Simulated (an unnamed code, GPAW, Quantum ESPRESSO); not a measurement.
# The valence band of TaC as photoemission sees it, part 5 of 7

Aim: the valence spectrum of TaC from He I to hard X-rays, and which orbitals make each feature.

unnamed code, Quantum ESPRESSO 7.5 and GPAW 26.7.0; DFT, PBE, plane-wave PAW, default files, scalar-relativistic (the session's first sound run).

So far. Step 2 (The base run): At this lattice the functional leaves a pressure of 6.8 GPa, which widens the bands against the functional's own equilibrium. At the Fermi level the DOS is 0.62 states/eV a cell, and on the broadened curves Ta 5d holds 70 % of the total there. Step 5 (The same cell in Quantum ESPRESSO): The run ends at a pressure of 5.12 GPa.

The database entry behind the starting cell differs from later determinations by our own check (0.1 to 0.3 % short, probably kX units), so it need not match the best structure at ambient conditions.

## (7) Projected DOS and spectra

Level of this step: DFT, PBE, plane waves, ultrasoft GBRV pseudopotentials, scalar-relativistic (Quantum ESPRESSO).

projwfc.x splits the states by atom and shell, which the spectra need, since each shell has its own cross section.

projwfc.in reads:

```
&projwfc
  prefix = 'pes'
  outdir = './tmp'
  filpdos = 'pes'
  ngauss = 0
  degauss = 0.00735
  DeltaE = 0.05
  Emin = -15.84
  Emax = 32.16
/
```

On the command line:

```bash
$ OMP_NUM_THREADS=1 mpirun -n 2 projwfc.x -nk 2 -in projwfc.in > projwfc.out
```

The log of the run:

```text
[banner, memory and clock lines left out]
Program PROJWFC v.7.5 starts

          URL

     ./tmp/pes.save/

     IMPORTANT: XC functional enforced from input :
     Exchange-correlation= PBE
                           (   1   4   3   4   0   0   0)
     Any further DFT definition will be discarded
     Please, verify this is what you really want

     G-vector sticks info

     negative rho (up, down):  1.001E-01 0.000E+00

     Gaussian broadening (read from input): ngauss,degauss=   0    0.007350

     Calling projwave ....

  Problem Sizes
  natomwfc =           17
  nbnd     =           17
  nkstot   =          328
  npwx     =          646
  nkb      =           33

     Atomic states used for projection
     (read from pseudopotential files):

     state #   1: atom   1 (Ta ), wfc  1 (l=0 m= 1)
     state #   2: atom   1 (Ta ), wfc  2 (l=1 m= 1)
     state #   3: atom   1 (Ta ), wfc  2 (l=1 m= 2)
     state #   4: atom   1 (Ta ), wfc  2 (l=1 m= 3)
     state #   5: atom   1 (Ta ), wfc  3 (l=2 m= 1)
     state #   6: atom   1 (Ta ), wfc  3 (l=2 m= 2)
     state #   7: atom   1 (Ta ), wfc  3 (l=2 m= 3)
     state #   8: atom   1 (Ta ), wfc  3 (l=2 m= 4)
     state #   9: atom   1 (Ta ), wfc  3 (l=2 m= 5)
     state #  10: atom   1 (Ta ), wfc  4 (l=0 m= 1)
     state #  11: atom   1 (Ta ), wfc  5 (l=1 m= 1)
     state #  12: atom   1 (Ta ), wfc  5 (l=1 m= 2)
     state #  13: atom   1 (Ta ), wfc  5 (l=1 m= 3)
     state #  14: atom   2 (C  ), wfc  1 (l=0 m= 1)
     state #  15: atom   2 (C  ), wfc  2 (l=1 m= 1)
     state #  16: atom   2 (C  ), wfc  2 (l=1 m= 2)
     state #  17: atom   2 (C  ), wfc  2 (l=1 m= 3)

 k =   0.0000000000  0.0000000000  0.0000000000
==== e(   1) =   -48.63223 eV ====
     psi = 0.945*[#   1]+0.047*[#  10]+0.008*[#  14]
    |psi|^2 = 1.000
==== e(   2) =   -14.87029 eV ====
     psi = 0.314*[#   2]+0.314*[#   3]+0.314*[#   4]+0.016*[#  11]+0.016*[#  12]
          +0.016*[#  13]+0.003*[#  15]+0.003*[#  16]+0.003*[#  17]
    |psi|^2 = 1.000
==== e(   3) =   -14.87029 eV ====
     psi = 0.314*[#   2]+0.314*[#   3]+0.314*[#   4]+0.016*[#  11]+0.016*[#  12]
          +0.016*[#  13]+0.003*[#  15]+0.003*[#  16]+0.003*[#  17]
    |psi|^2 = 1.000
==== e(   4) =   -14.87029 eV ====
     psi = 0.314*[#   2]+0.314*[#   3]+0.314*[#   4]+0.016*[#  11]+0.016*[#  12]
          +0.016*[#  13]+0.003*[#  15]+0.003*[#  16]+0.003*[#  17]
    |psi|^2 = 1.000
==== e(   5) =     5.31133 eV ====
     psi = 0.605*[#  10]+0.343*[#  14]+0.052*[#   1]
    |psi|^2 = 0.999
==== e(   6) =    18.82778 eV ====
     psi = 0.331*[#   6]+0.331*[#   7]+0.331*[#   9]
    |psi|^2 = 0.994
==== e(   7) =    18.82778 eV ====
     psi = 0.331*[#   6]+0.331*[#   7]+0.331*[#   9]
    |psi|^2 = 0.994
==== e(   8) =    18.82778 eV ====
     psi = 0.331*[#   6]+0.331*[#   7]+0.331*[#   9]
    |psi|^2 = 0.994
==== e(   9) =    19.64085 eV ====
     psi = 0.321*[#  15]+0.321*[#  16]+0.321*[#  17]+0.006*[#  11]+0.006*[#  12]
          +0.006*[#  13]+0.002*[#   2]+0.002*[#   3]+0.002*[#   4]
    |psi|^2 = 0.985
==== e(  10) =    19.64085 eV ====
     psi = 0.321*[#  15]+0.321*[#  16]+0.321*[#  17]+0.006*[#  11]+0.006*[#  12]
          +0.006*[#  13]+0.002*[#   2]+0.002*[#   3]+0.002*[#   4]
    |psi|^2 = 0.985
==== e(  11) =    19.64085 eV ====
     psi = 0.321*[#  15]+0.321*[#  16]+0.321*[#  17]+0.006*[#  11]+0.006*[#  12]
          +0.006*[#  13]+0.002*[#   2]+0.002*[#   3]+0.002*[#   4]
    |psi|^2 = 0.985
==== e(  12) =    20.83843 eV ====
     psi = 0.497*[#   5]+0.497*[#   8]
    |psi|^2 = 0.994
==== e(  13) =    20.83843 eV ====
     psi = 0.497*[#   5]+0.497*[#   8]
    |psi|^2 = 0.994
==== e(  14) =    26.80898 eV ====
     psi = 0.639*[#  14]+0.344*[#  10]+0.003*[#   1]
    |psi|^2 = 0.987
==== e(  15) =    29.98950 eV ====

    |psi|^2 = 0.000
==== e(  16) =    44.18904 eV ====
     psi = 0.002*[#   6]+0.002*[#   7]+0.002*[#   9]
    |psi|^2 = 0.005
[...]
psi = 0.002*[#   6]+0.002*[#   7]+0.002*[#   9]
[...]
k =   0.0321412173  0.0321412173 -0.0321412173
[...]
psi = 0.927*[#   1]+0.035*[#  10]+0.010*[#  11]+0.010*[#  12]+0.010*[#  13]
          +0.006*[#  14]
[...]
psi = 0.316*[#   2]+0.316*[#   3]+0.316*[#   4]+0.012*[#  11]+0.012*[#  12]
          +0.012*[#  13]+0.006*[#  10]+0.003*[#  15]+0.003*[#  16]+0.003*[#  17]

[...]
psi = 0.314*[#   2]+0.314*[#   3]+0.314*[#   4]+0.016*[#  11]+0.016*[#  12]
          +0.016*[#  13]+0.003*[#  15]+0.003*[#  16]+0.003*[#  17]
[...]
psi = 0.314*[#   2]+0.314*[#   3]+0.314*[#   4]+0.016*[#  11]+0.016*[#  12]
          +0.016*[#  13]+0.003*[#  15]+0.003*[#  16]+0.003*[#  17]
[...]
psi = 0.564*[#  10]+0.335*[#  14]+0.054*[#   1]+0.015*[#  11]+0.015*[#  12]
          +0.015*[#  13]
[...]
psi = 0.250*[#   6]+0.250*[#   7]+0.250*[#   9]+0.075*[#  15]+0.075*[#  16]
          +0.075*[#  17]+0.004*[#  11]+0.004*[#  12]+0.004*[#  13]+0.003*[#  14]
          +0.001*[#  10]
[...]
psi = 0.252*[#   6]+0.252*[#   7]+0.252*[#   9]+0.064*[#  15]+0.064*[#  16]
          +0.064*[#  17]+0.019*[#   5]+0.019*[#   8]+0.002*[#  11]+0.002*[#  12]
          +0.002*[#  13]
[...]
psi = 0.252*[#   6]+0.252*[#   7]+0.252*[#   9]+0.064*[#  15]+0.064*[#  16]
          +0.064*[#  17]+0.019*[#   5]+0.019*[#   8]+0.002*[#  11]+0.002*[#  12]
          +0.002*[#  13]
[...]
psi = 0.183*[#  15]+0.183*[#  16]+0.183*[#  17]+0.098*[#   5]+0.098*[#   8]
          +0.078*[#   6]+0.078*[#   7]+0.078*[#   9]+0.002*[#  11]+0.002*[#  12]
          +0.002*[#  13]
[...]
psi = 0.183*[#  15]+0.183*[#  16]+0.183*[#  17]+0.098*[#   5]+0.098*[#   8]
          +0.078*[#   6]+0.078*[#   7]+0.078*[#   9]+0.002*[#  11]+0.002*[#  12]
          +0.002*[#  13]
[...]
+0.080*[#   9]+0.013*[#  14]+0.003*[#  10]+0.002*[#  11]+0.002*[#  12]
          +0.002*[#  13]+0.001*[#   2]+0.001*[#   3]+0.001*[#   4]
[...]
+0.001*[#  11]+0.001*[#  12]+0.001*[#  13]
[...]
+0.001*[#  11]+0.001*[#  12]+0.001*[#  13]
[...]
+0.005*[#  15]+0.005*[#  16]+0.005*[#  17]+0.004*[#   1]
[...]
+0.005*[#   3]+0.005*[#   4]+0.005*[#   1]+0.002*[#   6]+0.002*[#   7]
          +0.002*[#   9]
[...]
+0.002*[#   4]+0.002*[#   6]+0.002*[#   7]+0.002*[#   9]
[...]
k =   0.0642824347  0.0642824347 -0.0642824347
[...]
+0.002*[#  13]
[...]
+0.003*[#   6]+0.003*[#   7]+0.003*[#   9]+0.002*[#  11]+0.002*[#  12]
          +0.002*[#  13]
[...]
+0.001*[#   7]+0.001*[#   9]
[...]
+0.006*[#   2]+0.006*[#   3]+0.006*[#   4]+0.004*[#   6]+0.004*[#   7]
          +0.004*[#   9]+0.001*[#  14]
[...]
k =   0.0964236520  0.0964236520 -0.0964236520
[...]
+0.002*[#  15]+0.002*[#  16]+0.002*[#  17]
[...]
+0.003*[#   3]+0.003*[#   4]
[...]
+0.003*[#  13]
[...]
+0.003*[#  13]
[...]
+0.001*[#  13]
[...]
+0.002*[#   7]+0.002*[#   9]
[...]
+0.003*[#   6]+0.003*[#   7]+0.003*[#   9]
[...]
+0.004*[#   4]+0.001*[#  14]
[...]
k =   0.1285648693  0.1285648693 -0.1285648693
[...]
+0.004*[#  16]+0.004*[#  17]
[...]
+0.002*[#  15]+0.002*[#  16]+0.002*[#  17]
[...]
+0.004*[#  12]+0.004*[#  13]
[...]
+0.004*[#   7]+0.004*[#   9]
[...]
+0.005*[#   6]+0.005*[#   7]+0.005*[#   9]
[...]
k =   0.1607060866  0.1607060866 -0.1607060866
[...]
+0.005*[#  15]+0.005*[#  16]+0.005*[#  17]
[...]
+0.008*[#  13]+0.007*[#   1]
[...]
+0.008*[#   7]+0.008*[#   9]
[...]
k =   0.1928473040  0.1928473040 -0.1928473040
[...]
+0.039*[#   6]+0.039*[#   7]+0.039*[#   9]
[...]
+0.039*[#   6]+0.039*[#   7]+0.039*[#   9]
[...]
+0.014*[#  13]+0.007*[#   1]
[...]
+0.014*[#   7]+0.014*[#   9]
[...]
+0.004*[#  16]+0.004*[#  17]
[...]
k =   0.2249885213  0.2249885213 -0.2249885213
[...]
+0.009*[#  11]+0.009*[#  12]+0.009*[#  13]
[...]
+0.038*[#   6]+0.038*[#   7]+0.038*[#   9]
[...]
+0.038*[#   6]+0.038*[#   7]+0.038*[#   9]
[...]
+0.021*[#  13]+0.007*[#   1]
[...]
+0.003*[#   7]+0.003*[#   9]
[...]
k =   0.2571297386  0.2571297386 -0.2571297386
[...]
+0.011*[#  12]+0.011*[#  13]+0.008*[#  10]
[...]
+0.037*[#   6]+0.037*[#   7]+0.037*[#   9]
[...]
k =   0.2892709559  0.2892709559 -0.2892709559
[...]
k =   0.3214121733  0.3214121733 -0.3214121733
[...]
k =  -0.3535533906 -0.3535533906  0.3535533906
[...]
k =   0.0642824347  0.0000000000 -0.0000000000
[...]
psi = 0.331*[#   6]+0.331*[#   7]+0.331*[#   9]
[...]
psi = 0.497*[#   5]+0.497*[#   8]
[...]
k =   0.0964236520  0.0321412173 -0.0321412173
[...]
k =   0.1285648693  0.0642824347 -0.0642824347
[...]
k =   0.1607060866  0.0964236520 -0.0964236520
[...]
k =   0.3535533906  0.2892709559 -0.2892709559
[...]
k =  -0.3214121733 -0.3856946079  0.3856946079
[...]
k =  -0.2892709559 -0.3535533906  0.3535533906
[...]
+0.005*[#  12]+0.005*[#  13]+0.001*[#  10]
[...]
k =  -0.2571297386 -0.3214121733  0.3214121733
[...]
+0.013*[#  12]+0.013*[#  13]+0.003*[#  10]
[...]
+0.032*[#   6]+0.032*[#   7]+0.032*[#   9]
[...]
+0.011*[#  15]+0.011*[#  16]+0.011
[... cut ...]
*[#  15]+0.150*[#  16]
[...]
k =  -0.0321412173 -0.4178358252  0.6106831292
[...]
+0.002*[#  11]+0.002*[#  12]+0.002*[#  13]
[...]
k =   0.0000000000 -0.3856946079  0.5785419119
[...]
+0.001*[#  11]+0.001*[#  12]+0.001*[#  13]
[...]
+0.006*[#   5]+0.006*[#   8]+0.001*[#  10]
[...]
k =  -0.0642824347 -0.5142594772  0.7071067812
[...]
+0.003*[#   4]+0.001*[#  15]+0.001*[#  16]+0.001*[#  17]
[...]
+0.003*[#   1]+0.001*[#  14]
[...]
+0.006*[#   3]+0.006*[#   4]
[...]
+0.004*[#   2]+0.004*[#   3]+0.004*[#   4]
[...]
+0.003*[#   3]+0.003*[#   4]
[...]
+0.008*[#  17]
[...]
+0.002*[#   1]
[...]
+0.009*[#  17]+0.002*[#   6]+0.002*[#   7]+0.002*[#   9]
[...]
+0.011*[#   1]
[...]
+0.002*[#   4]
[...]
+0.002*[#   7]+0.002*[#   9]
[...]
+0.006*[#   4]+0.004*[#   5]+0.004*[#   8]+0.004*[#   1]
[...]
k =  -0.0321412173 -0.4821182599  0.6749655639
[...]
+0.002*[#   5]+0.002*[#   8]
[...]
+0.017*[#  17]+0.003*[#   6]+0.003*[#   7]+0.003*[#   9]
[...]
+0.002*[#   7]+0.002*[#   9]+0.001*[#  14]
[...]
+0.004*[#  16]+0.004*[#  17]
[...]
+0.002*[#   1]+0.001*[#  15]+0.001*[#  16]+0.001*[#  17]
[...]
+0.004*[#  14]+0.002*[#   1]
[...]
+0.013*[#   3]+0.013*[#   4]+0.002*[#   5]+0.002*[#   8]
[...]
+0.003*[#   4]+0.001*[#   1]
    |psi|^2 = 0.999
==== e(   9) =    20.02713 eV ====
     psi = 0.186*[#  15]+0.186*[#  16]+0.186*[#  17]+0.124*[#   6]+0.124*[#   7]
[...]
+0.003*[#  14]+0.003*[#   5]+0.003*[#   8]+0.002*[#   2]+0.002*[#   3]
          +0.002*[#   4]
    |psi|^2 = 0.981
==== e(  10) =    23.29402 eV ====
     psi = 0.257*[#   6]+0.257*[#   7]+0.257*[#   9]+0.067*[#  15]+0.067*[#  16]
          +0.067*[#  17]+0.005*[#  10]+0.001*[#   5]+0.001*[#   8]+0.001*[#  14]

    |psi|^2 = 0.985
==== e(  11) =    24.32016 eV ====
     psi = 0.324*[#   6]+0.324*[#   7]+0.324*[#   9]+0.005*[#  15]+0.005*[#  16]
          +0.005*[#  17]+0.003*[#  10]+0.003*[#   5]+0.003*[#   8]
    |psi|^2 = 0.999
==== e(  12) =    24.84479 eV ====
     psi = 0.311*[#   5]+0.311*[#   8]+0.185*[#  10]+0.041*[#  15]+0.041*[#  16]
          +0.041*[#  17]+0.027*[#  14]+0.007*[#  11]+0.007*[#  12]+0.007*[#  13]
          +0.003*[#   1]+0.003*[#   6]+0.003*[#   7]+0.003*[#   9]
    |psi|^2 = 0.990
==== e(  13) =    26.94636 eV ====
     psi = 0.274*[#  14]+0.216*[#   5]+0.216*[#   8]+0.208*[#  10]+0.017*[#  11]
          +0.017*[#  12]+0.017*[#  13]+0.009*[#   1]+0.003*[#  15]+0.003*[#  16]
          +0.003*[#  17]
    |psi|^2 = 0.987
==== e(  14) =    30.82172 eV ====
     psi = 0.435*[#  10]+0.140*[#  14]+0.074*[#   5]+0.074*[#   8]+0.060*[#  15]
          +0.060*[#  16]+0.060*[#  17]+0.021*[#  11]+0.021*[#  12]+0.021*[#  13]
          +0.015*[#   1]
    |psi|^2 = 0.981
==== e(  15) =    32.44545 eV ====
     psi = 0.240*[#  11]+0.240*[#  12]+0.240*[#  13]+0.045*[#  15]+0.045*[#  16]
          +0.045*[#  17]+0.011*[#  10]+0.008*[#   6]+0.008*[#   7]+0.008*[#   9]
          +0.004*[#   5]+0.004*[#   8]+0.003*[#   2]+0.003*[#   3]+0.003*[#   4]
          +0.002*[#   1]
    |psi|^2 = 0.910
==== e(  16) =    35.25281 eV ====
     psi = 0.241*[#  11]+0.241*[#  12]+0.241*[#  13]+0.017*[#  15]+0.017*[#  16]
          +0.017*[#  17]+0.005*[#   2]+0.005*[#   3]+0.005*[#   4]+0.004*[#  10]
          +0.002*[#   6]+0.
```

Numbers from this step:

| Property | Result |
| --- | --- |
| share of occupied states in no projected shell | 0.0014 of the occupied states in the window |
| DOS at the Fermi level | 0.4805 states/eV/cell |

The DOS has structure finer than the step of the table below, so its rows give means over 2 eV, whole bins alone (the curve runs from -24.1 to 12.0 eV). Peaks (eV: height): total -5.0: 4.64, 4.1: 2.69, 7.7: 1.33, 10.0: 1.47; Ta 5d -5.0: 1.98, 2.7: 1.44, 3.2: 1.47, 4.1: 2.29; C 2p -5.0: 2.12, 3.5: 0.385, 10.0: 0.434; C 2s -11.6: 0.6, 7.7: 0.378; Ta 6p -11.6: 0.245, -5.0: 0.513, 10.0: 0.310, 10.8: 0.284.

The DOS by E, zero at the Fermi level; means over each step; values in states/eV/cell:

| E (eV) | total | Ta 5d | C 2p | C 2s | Ta 6p | Ta 6s |
| --- | --- | --- | --- | --- | --- | --- |
| -16 | 1.6e-5 | 0 | 0 | 5.4e-6 | 0 | 1.0e-5 |
| -14 | 0.121 | 0.00265 | 0.00226 | 0.0379 | 0.0396 | 0.0385 |
| -12 | 0.824 | 0.213 | 0.00904 | 0.377 | 0.173 | 0.0516 |
| -10 | 0.0553 | 0.00598 | 6.3e-4 | 0.0296 | 0.0180 | 9.6e-4 |
| -8 | 0.300 | 0.113 | 0.130 | 0.0110 | 0.0123 | 0.0335 |
| -6 | 1.09 | 0.429 | 0.504 | 0.0225 | 0.0949 | 0.0394 |
| -4 | 1.45 | 0.686 | 0.659 | 0.00842 | 0.0911 | 0.00476 |
| -2 | 0.378 | 0.170 | 0.184 | 0.00270 | 0.0170 | 0.00209 |
| 0 | 0.624 | 0.435 | 0.153 | 0.0116 | 0.00624 | 0.00849 |
| 2 | 1.20 | 0.941 | 0.186 | 0.0275 | 0.0129 | 0.0149 |
| 4 | 1.43 | 1.08 | 0.251 | 0.0313 | 0.0111 | 0.0437 |
| 6 | 0.692 | 0.310 | 0.136 | 0.109 | 0.0468 | 0.0692 |
| 8 | 0.935 | 0.281 | 0.171 | 0.214 | 0.140 | 0.0798 |
| 10 | 0.783 | 0.177 | 0.225 | 0.0464 | 0.169 | 0.109 |

(Part 5 of 7 ends here.)

[Logs are printed without paths, hosts, clocks, repeated set-up lines and the standing remarks that a program may print on its own settings, such as how far it seeks lower states.]

[Hosts, paths, dates, database ids (printed as entryN), source tags and the programs' standing remarks are cut or masked in the printed files.]

[Maps of the electrostatic potential energy from the unnamed code leave out the sawtooth potential of an applied field or a dipole correction, so their vacuum need not be flat; work functions include it.]

[Peak lists hold at most the 14 tallest peaks of each spectrum; further lines can be left out.]
